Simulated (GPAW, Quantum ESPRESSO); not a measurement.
# Near-edge structure at the O K edge of SrIrO3 (Pnma), part 3 of 4

Aim: the O K edge of SrIrO3 (Pnma) by two routes, a Lanczos recursion (XSpectra) and a sum over empty bands (GPAW), to see which features are robust.

Quantum ESPRESSO 7.5 and GPAW 26.7.0; core-hole supercells, plane-wave PAW LDA.

So far. Step 6 (Spectrum with XCH, O atom 9 (Quantum ESPRESSO)): The total-energy difference is 533.25 eV. One term is added: -8.83 eV, since the hole is spin-paired here and a spin-polarised one costs that much less in the free atom (computed apart). The photon energy is then 524.42 eV. The functional leaves an error in such absolute values: in the free atom LDA prices this hole 4.1 eV below PBE (computed apart), and PBE is itself good to a few eV.

## Step 8: Ground state of the crystal (GPAW)

Level of this step: plane-wave PAW DFT, LDA, self-consistent field (GPAW).

The second program starts from its own ground state, on the same cell and functional.

Input file scf.py:

```python
import numpy as np
from ase import Atoms
from ase.parallel import parprint, paropen
from gpaw import GPAW, PW, FermiDirac, Mixer, MixerDif, setup_paths
from gpaw.test import gen
setup_paths.insert(0, '.')
gen('O', name='nch1s', xcname='LDA', corehole=(1, 0, 0), write_xml=True)
from gpaw.mpi import world
world.barrier()

atoms = Atoms('Ir4Sr4O12',
    cell=[[5.688867, 0, 0],
     [0, 7.943546, 0],
     [0, 0, 5.641677]],
    scaled_positions=[[0.5, 0, 0],
     [0, 0.5, 0.5],
     [0.5, 0.5, 0],
     [0, 0, 0.5],
     [0.458346, 0.75, 0.489901],
     [0.958346, 0.75, 0.010099],
     [0.541654, 0.25, 0.510099],
     [0.041654, 0.25, 0.989901],
     [0.287726, 0.04453, 0.711709],
     [0.787726, 0.45547, 0.788291],
     [0.712274, 0.54453, 0.288291],
     [0.212274, 0.95547, 0.211709],
     [0.712274, 0.95547, 0.288291],
     [0.212274, 0.54453, 0.211709],
     [0.287726, 0.45547, 0.711709],
     [0.787726, 0.04453, 0.788291],
     [0.515608, 0.75, 0.917272],
     [0.015608, 0.75, 0.582728],
     [0.484392, 0.25, 0.082728],
     [0.984392, 0.25, 0.417272]],
    pbc=True)
atoms.calc = calc = GPAW(legacy_gpaw=True, mode=PW(500, force_complex_dtype=True), xc='LDA', setups={8: 'nch1s'},
    kpts={'size': (5, 3, 5), 'gamma': True}, occupations=FermiDirac(0.05),
    charge=0, mixer=Mixer(0.1, 5, 50), maxiter=150,
    convergence={'density': 0.0001, 'eigenstates': 1e-6}, txt='scf.txt')
energy = atoms.get_potential_energy() + calc.get_reference_energy()
ef = calc.get_fermi_level()
out = dict(energy=energy, fermi=ef, forces=atoms.get_forces().tolist())
parprint(f'all-electron energy {energy:.4f} eV, Fermi level {ef:.4f} eV')
ev = np.array([[calc.get_eigenvalues(k, s) for k in range(len(calc.get_ibz_k_points()))] for s in range(calc.get_number_of_spins())])
out['homo'], out['lumo'], out['counts'] = ev[ev < ef].max(), ev[ev > ef].min(), sorted(set((ev < ef).sum((0, 2)).tolist()))
out['filled'] = (ev[:, 0] < ef).sum(1).tolist()
import json
with paropen('out.json', 'w') as f:
    json.dump(out, f)
```

Command:

```bash
OMP_NUM_THREADS=1 mpirun -n 4 gpaw python scf.py
```

Numbers of over 12 decimals in the logs are rounded to 6 here.

What it wrote:

```text
Input parameters:
  convergence: {density: 0.0001,
                eigenstates: 1e-06}
  kpts: {gamma: True,
         size: (5, 3, 5)}
  maxiter: 150
  mixer: {backend: pulay,
          beta: 0.1,
          method: separate,
          nmaxold: 5,
          weight: 50}
  mode: {ecut: 500.0,
         force_complex_dtype: True,
         name: pw}
  occupations: {fixmagmom: False,
                name: fermi-dirac,
[...]
2s(2) :    -0.872866     1.079797
*s    :     0.127134
2p(4) :    -0.337925     0.876472
*p    :     0.662075
*d    :     0.000000
--------------------------------

Diagonalizing with gridspacing h=0.050

state   all-electron     PAW
-------------------------------
2s:      -0.872866    -0.873954
2p:      -0.337925    -0.341740
*d:                    0.050276
*f:                    0.077289
-------------------------------
all-electron energy -2306922.4032 eV, Fermi level 7.4733 eV
[key lines of the parts left out:]
Converged after 14 iterations.
Dipole moment: (0.000000, 0.000000, 0.000000) |e|*Ang
Free energy:   -151.679128
Fermi level: 7.47327
```

The mesh shows no gap, so the system is treated as a metal and the core electron is put at the Fermi level (neutral cell).

## Step 9: Cell without a hole, the energy reference (GPAW)

Total energies of two programs can't be mixed, so the cell and mesh of GPAW's hole run get a reference energy of their own.

Input file scf.py:

```python
import numpy as np
from ase import Atoms
from ase.parallel import parprint, paropen
from gpaw import GPAW, PW, FermiDirac, Mixer, MixerDif, setup_paths
from gpaw.test import gen
setup_paths.insert(0, '.')
gen('O', name='nch1s', xcname='LDA', corehole=(1, 0, 0), write_xml=True)
from gpaw.mpi import world
world.barrier()

atoms = Atoms('Ir4Sr4O12',
    cell=[[0, 0, 5.641677],
     [5.688867, 0, 0],
     [0, 7.943546, 0]],
    scaled_positions=[[0, 0.5, 0],
     [0.5, 0, 0.5],
     [0, 0.5, 0.5],
     [0.5, 0, 0],
     [0.489901, 0.458346, 0.75],
     [0.010099, 0.958346, 0.75],
     [0.510099, 0.541654, 0.25],
     [0.989901, 0.041654, 0.25],
     [0.711709, 0.287726, 0.04453],
     [0.788291, 0.787726, 0.45547],
     [0.288291, 0.712274, 0.54453],
     [0.211709, 0.212274, 0.95547],
     [0.288291, 0.712274, 0.95547],
     [0.211709, 0.212274, 0.54453],
     [0.711709, 0.287726, 0.45547],
     [0.788291, 0.787726, 0.04453],
     [0.917272, 0.515608, 0.75],
     [0.582728, 0.015608, 0.75],
     [0.082728, 0.484392, 0.25],
     [0.417272, 0.984392, 0.25]],
    pbc=True)
atoms.calc = calc = GPAW(legacy_gpaw=True, mode=PW(500, force_complex_dtype=True), xc='LDA', setups={8: 'nch1s'},
    kpts={'size': (4, 4, 3), 'gamma': True}, occupations=FermiDirac(0.1),
    charge=0, mixer=Mixer(0.1, 5, 50), maxiter=150,
    convergence={'density': 0.0001, 'eigenstates': 1e-6}, txt='scf.txt')
energy = atoms.get_potential_energy() + calc.get_reference_energy()
ef = calc.get_fermi_level()
out = dict(energy=energy, fermi=ef, forces=atoms.get_forces().tolist())
parprint(f'all-electron energy {energy:.4f} eV, Fermi level {ef:.4f} eV')
ev = np.array([[calc.get_eigenvalues(k, s) for k in range(len(calc.get_ibz_k_points()))] for s in range(calc.get_number_of_spins())])
out['homo'], out['lumo'], out['counts'] = ev[ev < ef].max(), ev[ev > ef].min(), sorted(set((ev < ef).sum((0, 2)).tolist()))
out['filled'] = (ev[:, 0] < ef).sum(1).tolist()
import json
with paropen('out.json', 'w') as f:
    json.dump(out, f)
```

What it wrote:

```text
Input parameters:
  convergence: {density: 0.0001,
                eigenstates: 1e-06}
  kpts: {gamma: True,
         size: (4, 4, 3)}
  maxiter: 150
  mixer: {backend: pulay,
          beta: 0.1,
          method: separate,
          nmaxold: 5,
          weight: 50}
  mode: {ecut: 500.0,
         force_complex_dtype: True,
         name: pw}
  occupations: {fixmagmom: False,
                name: fermi-dirac,
[...]
2s(2) :    -0.872866     1.079797
*s    :     0.127134
2p(4) :    -0.337925     0.876472
*p    :     0.662075
*d    :     0.000000
--------------------------------

Diagonalizing with gridspacing h=0.050

state   all-electron     PAW
-------------------------------
2s:      -0.872866    -0.873954
2p:      -0.337925    -0.341740
*d:                    0.050276
*f:                    0.077289
-------------------------------
all-electron energy -2306922.4214 eV, Fermi level 7.4957 eV
[key lines of the parts left out:]
Converged after 13 iterations.
Dipole moment: (0.000000, 0.000000, 0.000000) |e|*Ang
Free energy:   -151.862341
Fermi level: 7.49572
```

Reference energy: -2306922.421 eV with the cores included.

## Step 10: Spectrum with XCH, O atom 9 (GPAW)

The holes are 5.6 Å apart. The excited electron is kept in the cell, where it fills the lowest empty states and screens the hole. After the field has converged, empty bands are computed with the density fixed and the dipole matrix elements are summed.

Input file xas.py:

```python
import numpy as np
from ase import Atoms
from ase.parallel import parprint, paropen
from gpaw import GPAW, PW, FermiDirac, Mixer, MixerDif, setup_paths
from gpaw.test import gen
setup_paths.insert(0, '.')
gen('O', name='fch1s', xcname='LDA', corehole=(1, 0, 1), write_xml=True)
from gpaw.mpi import world
world.barrier()

atoms = Atoms('Ir4Sr4O12',
    cell=[[0, 0, 5.641677],
     [5.688867, 0, 0],
     [0, 7.943546, 0]],
    scaled_positions=[[0, 0.5, 0],
     [0.5, 0, 0.5],
     [0, 0.5, 0.5],
     [0.5, 0, 0],
     [0.489901, 0.458346, 0.75],
     [0.010099, 0.958346, 0.75],
     [0.510099, 0.541654, 0.25],
     [0.989901, 0.041654, 0.25],
     [0.711709, 0.287726, 0.04453],
     [0.788291, 0.787726, 0.45547],
     [0.288291, 0.712274, 0.54453],
     [0.211709, 0.212274, 0.95547],
     [0.288291, 0.712274, 0.95547],
     [0.211709, 0.212274, 0.54453],
     [0.711709, 0.287726, 0.45547],
     [0.788291, 0.787726, 0.04453],
     [0.917272, 0.515608, 0.75],
     [0.582728, 0.015608, 0.75],
     [0.082728, 0.484392, 0.25],
     [0.417272, 0.984392, 0.25]],
    pbc=True)
atoms.calc = calc = GPAW(legacy_gpaw=True, mode=PW(500, force_complex_dtype=True), xc='LDA', setups={8: 'fch1s'},
    kpts={'size': (4, 4, 3), 'gamma': True}, occupations=FermiDirac(0.1),
    charge=-1, mixer=Mixer(0.1, 5, 50), maxiter=150,
    convergence={'density': 0.0001, 'eigenstates': 1e-6}, txt='scf.txt')
energy = atoms.get_potential_energy() + calc.get_reference_energy()
ef = calc.get_fermi_level()
out = dict(energy=energy, fermi=ef, forces=atoms.get_forces().tolist())
parprint(f'all-electron energy {energy:.4f} eV, Fermi level {ef:.4f} eV')
ev = np.array([[calc.get_eigenvalues(k, s) for k in range(len(calc.get_ibz_k_points()))] for s in range(calc.get_number_of_spins())])
out['homo'], out['lumo'], out['counts'] = ev[ev < ef].max(), ev[ev > ef].min(), sorted(set((ev < ef).sum((0, 2)).tolist()))
out['filled'] = (ev[:, 0] < ef).sum(1).tolist()

from ase.units import Ha
from gpaw.xas import dipole_matrix_elements
nb = int(calc.get_number_of_electrons() / 2) + 174
top, nb = nb, nb + 8 + nb // 12
nscf = calc.fixed_density(kpts={'size': (5, 5, 3), 'gamma': True}, nbands=nb,
    convergence={'bands': top, 'eigenstates': 5e-3}, maxiter=60, txt='nscf.txt')
cell = atoms.cell.array
ops = [cell.T @ U.T @ np.linalg.inv(cell.T) for U in nscf.wfs.kd.symmetry.op_scc]
E = np.arange(-6, 34, 0.1)
fwhm = np.interp(E, [4, 25], [0.9, 3.5])
Y, X, zero, highest = 0, 0, 1e9, 1e9
for spin in range(nscf.get_number_of_spins()):
    wfs = nscf.wfs
    mine = wfs.bd.get_slice()  # this rank's bands
    A = dipole_matrix_elements(wfs.setups[8])
    eps = np.zeros((wfs.kd.nibzkpts, nb))
    d = np.zeros((3, A.shape[1], wfs.kd.nibzkpts, nb), complex)
    for kpt in wfs.kpt_u:
        if kpt.s == spin and 8 in kpt.P_ani:
            eps[kpt.k, mine] = kpt.eps_n * Ha
            d[:, :, kpt.k, mine] = (kpt.weight * wfs.nspins / 2) ** 0.5 * np.inner(A, kpt.P_ani[8])
    world.sum(eps)
    world.sum(d)
    T = np.einsum('amkn,bmkn->abkn', d, d.conj()).real
    T = sum(np.einsum('ai,ijkn,bj->abkn', R, T, R) for R in ops) / len(ops)
    empty = eps > ef
    zero, highest = min(zero, eps[empty].min()), min(highest, eps[:, top - 1].min())
    lines = [(eps, T, empty)] if spin == 0 else lines + [(eps, T, empty)]
for eps, T, empty in lines:
    f = np.einsum('aakn->akn', T).reshape(3, -1)
    x = eps.ravel() - zero
    w = np.interp(x, E, fwhm) / 2.35482
    g = np.exp(-0.5 * ((E[:, None] - x) / w) ** 2) / (w * (2 * np.pi) ** 0.5)
    Y = Y + (f * empty.ravel()) @ g.T
    X = X + (f * ~empty.ravel()) @ g.T
out.update(E=E.round(2).tolist(), xas=Y.tolist(), xes=X.tolist(), zero=zero, valid=highest - zero, nk=len(eps), nb=nb)
for i in range(0, len(E), 10):
    parprint(f'{E[i]:7.2f}', *(f'{v:10.3e}' for v in Y[:, i]))
import json
with paropen('out.json', 'w') as f:
    json.dump(out, f)
```

Command:

```bash
OMP_NUM_THREADS=1 mpirun -n 4 gpaw python xas.py
```

What it wrote:

```text
Input parameters:
  charge: -1
  convergence: {density: 0.0001,
                eigenstates: 1e-06}
  kpts: {gamma: True,
         size: (4, 4, 3)}
  maxiter: 150
  mixer: {backend: pulay,
          beta: 0.1,
          method: separate,
          nmaxold: 5,
          weight: 50}
  mode: {ecut: 500.0,
         force_complex_dtype: True,
         name: pw}
  occupations: {fixmagmom: False,
                name: fermi-dirac,
                width: 0.1}
  setups: {8: fch1s}

Initialize ...

[... PAW data sets ...]

Reference energy: -2306220.122195  # eV

Spin-paired calculation

[... convergence settings ...]
Symmetries present (total): 1
  [... symmetry matrices ...]

48 k-points: 4 x 4 x 3 Monkhorst-Pack grid + [1/8,1/8,0.000000]
26 k-points in the irreducible part of the Brillouin zone
       k-points in crystal coordinates                weights
   0:     0.00000000    0.00000000    0.00000000          1/48
   1:     0.00000000    0.00000000    0.33333333          2/48
   2:     0.00000000    0.25000000   -0.33333333          2/48
   3:     0.00000000    0.25000000    0.00000000          2/48
   4:     0.00000000    0.25000000    0.33333333          2/48
   5:     0.00000000    0.50000000    0.00000000          1/48
   6:     0.00000000    0.50000000    0.33333333          2/48
   7:     0.25000000   -0.25000000   -0.33333333          2/48
   8:     0.25000000   -0.25000000    0.00000000          2/48
   9:     0.25000000   -0.25000000    0.33333333          2/48
          ...
  25:     0.50000000    0.50000000    0.33333333          2/48

Wave functions: Plane wave expansion
  Cutoff energy: 500.000 eV
  Number of coefficients (min, max): 6452, 6524
  Pulay-stress correction: 0.000000 eV/Ang^3 (de/decut=0.000000)
  Using FFTW library
  Wavefunction extrapolation:
    Improved wavefunction reuse through dual PAW basis

Occupation numbers: Fermi-Dirac:
  width: 0.1000  # eV

Eigensolver
   Davidson(niter=2)

Densities:
  Coarse grid: 30*30*42 grid
  Fine grid: 60*60*84 grid
  Total Charge: 0.000000

Density mixing:
  Method: separate
  Backend: pulay
  Linear mixing parameter: 0.1
  old densities: 5
  Width of damping distribution: 1.1
  Damping of long wavelength oscillations: 50

[... Hamiltonian set-up ...]
Number of atoms: 20
Number of atomic orbitals: 116
Number of bands in calculation: 108
Number of valence electrons: 173
Bands to converge: occupied

... initialized

Initializing position-dependent things.

Density initialized from atomic densities
Creating initial wave functions:
  108 bands from LCAO basis set

                  O

         Sr
           O O   Sr  O
          Ir   O      O
            O   Sr O
             O      O O
       Ir               Sr
                 Ir
               O
              Ir

Atomic positions and initial magnetic moments

Positions:
   0 Ir     2.844434    0.000000    0.000000    ( 0.0000,  0.0000,  0.0000)
   1 Ir     0.000000    3.971773    2.820838    ( 0.0000,  0.0000,  0.0000)
   2 Ir     2.844434    3.971773    0.000000    ( 0.0000,  0.0000,  0.0000)
   3 Ir     0.000000    0.000000    2.820838    ( 0.0000,  0.0000,  0.0000)
   4 Sr     2.607469    5.957660    2.763863    ( 0.0000,  0.0000,  0.0000)
   5 Sr     5.451903    5.957660    0.056975    ( 0.0000,  0.0000,  0.0000)
   6 Sr     3.081398    1.985887    2.877814    ( 0.0000,  0.0000,  0.0000)
[...]
17 O      0.088792    5.957660    3.287563    ( 0.0000,  0.0000,  0.0000)
  18 O      2.755642    1.985887    0.466725    ( 0.0000,  0.0000,  0.0000)
  19 O      5.600075    1.985887    2.354114    ( 0.0000,  0.0000,  0.0000)

Unit cell:
           periodic     x           y           z      points  spacing
  1. axis:    yes    0.000000    0.000000    5.641677    30     0.1881
  2. axis:    yes    5.688867    0.000000    0.000000    30     0.1896
  3. axis:    yes    0.000000    7.943546    0.000000    42     0.1891

  Lengths:   5.641677   5.688867   7.943546
  Angles:   90.000000  90.000000  90.000000

Effective grid spacing dv^(1/3) = 0.1889

iter:   1  -194.314239
iter:   2  -183.850684   -0.61  -1.04
iter:   3  -174.054547   -1.33  -1.16
iter:   4  -170.259189   -1.29  -1.28
iter:   5  -169.330669   -1.60  -1.43
iter:   6  -169.073594   -1.97  -1.56
iter:   7  -168.952230   -2.60  -1.81
iter:   8  -168.872472   -2.57  -2.02
iter:   9  -168.855703   -3.31  -2.39
iter:  10  -168.852697c  -4.32  -2.67
iter:  11  -168.852515c  -4.37  -2.74
iter:  12  -168.850057c  -4.81  -2.80
iter:  13  -168.849596c  -4.25  -2.99
iter:  14  -168.849425c  -5.48  -3.41
iter:  15  -168.849199c  -5.80  -3.44
iter:  16  -168.849134c  -5.86  -3.59
iter:  17  -168.849139c  -6.58c -3.79
iter:  18  -168.849204c  -7.02c -4.09c

Converged after 18 iterations.

Dipole moment: (-0.205435, -0.109760, 0.192742) |e|*Ang

Energy contributions relative to reference atoms: (reference = -2306220.122195)

Kinetic:        +72.776970
Potential:      -69.008357
External:        +0.000000
XC:            -169.678875
Entropy (-ST):   -0.383062
Local:           -2.747411
SIC:             +0.000000
--------------------------
Free energy:   -169.040735
Extrapolated:  -168.849204

Showing only first 2 kpts
 Kpt  Band  Eigenvalues  Occupancy
  0    84      7.34296    1.94206
  0    85      7.69938    0.97399
  0    86      7.79981    0.51603
  0    87      8.05138    0.05466

  1    84      7.38728    1.91119
  1    85      7.66650    1.13750
  1    86      7.79143    0.54877
[...]
Fermi level: 7.69418

No gap
No difference between direct/indirect transitions

Forces in eV/Ang:
  0 Ir    1.98585    0.02984    1.88537
  1 Ir   -0.01656    0.08324   -0.03381
  2 Ir    0.02140    0.05340    0.04966
  3 Ir   -1.83977    0.00189   -1.96545
  4 Sr    0.11558   -0.43646   -0.27851
  5 Sr   -0.20521   -0.16747    0.12502
  6 Sr    0.49646    0.42354   -0.28884
[...]
17 O     0.28037    0.07108   -0.09655
 18 O    -0.15387    0.04178   -0.26222
 19 O    -0.03716    0.02553    0.24416
Scalar-relativistic atomic LDA calculation for O (Oxygen, Z=8)
Core hole in 1s state (1s occupation: 1.0)
300 radial gridpoints.
|------------------------------------------------|
|------------------------------------------------|
[... the atom generator's iteration count ...]

Energy contributions:
-------------------------
Kinetic:      +54.046737
XC:            -5.876031
Potential:   -102.458324
-------------------------
Total:        -54.287618

state      eigenvalue         ekin         rmax
-----------------------------------------------
1s^1.0 :   -21.731873    30.611423        0.127
2s^2.0 :    -1.594915     4.066245        0.801
2p^4.0 :    -1.067100     3.825706        0.682
-----------------------------------------------
(units: Bohr and Hartree)

Generating PAW setup
Kinetic energy of the core from tauc = 30.636371
Cutoffs:
rc(s)=1.300
rc(p)=1.130
rc(d)=1.170
rc(vbar)=1.300
rc(comp)=1.260
rc(nct)=1.300

Kinetic energy of the core states: 30.611423
Charge: 1.0
Core electrons: 1.0
Valence electrons: 6.0
Pseudo-core charge: 0.000198
Shape function alpha=6.299
Pseudo-electron charge 5.280306
state    eigenvalue         norm
--------------------------------
2s(2) :    -1.594915     1.065643
*s    :    -0.594915
2p(4) :    -1.067100     0.787205
*p    :    -0.067100
*d    :     0.000000
--------------------------------

Diagonalizing with gridspacing h=0.050

state   all-electron     PAW
-------------------------------
2s:      -1.594915    -1.596334
2p:      -1.067100    -1.073375
*d:                   -0.060686
*f:                   -0.013559
-------------------------------
all-electron energy -2306388.9714 eV, Fermi level 7.6942 eV
[...]
31.00  7.195e-05  5.603e-05  7.181e-05
  32.00  7.667e-05  6.077e-05  7.231e-05
  33.00  7.554e-05  6.509e-05  6.983e-05
```

[end of part 3 of 4]

[Banner, clock and machine lines of the logs are left out without a mark of their own.]

[Logs are printed without paths, hosts, clocks, repeated set-up lines and the standing remarks that a program may print on its own settings, such as how far it seeks lower states.]

[Hosts, paths, dates, database ids (printed as entryN), source tags and the programs' standing remarks are cut or masked in the printed files.]

[Lists of maxima count a maximum above −3 eV only where it reaches 4 % of the highest in the window and stands out from its surroundings by 2 % of it (1.5 % where it reaches 55 %); shoulders and weaker maxima are passed over, and of the rest the first, up to two pre-edge ones and the few strongest are named.]
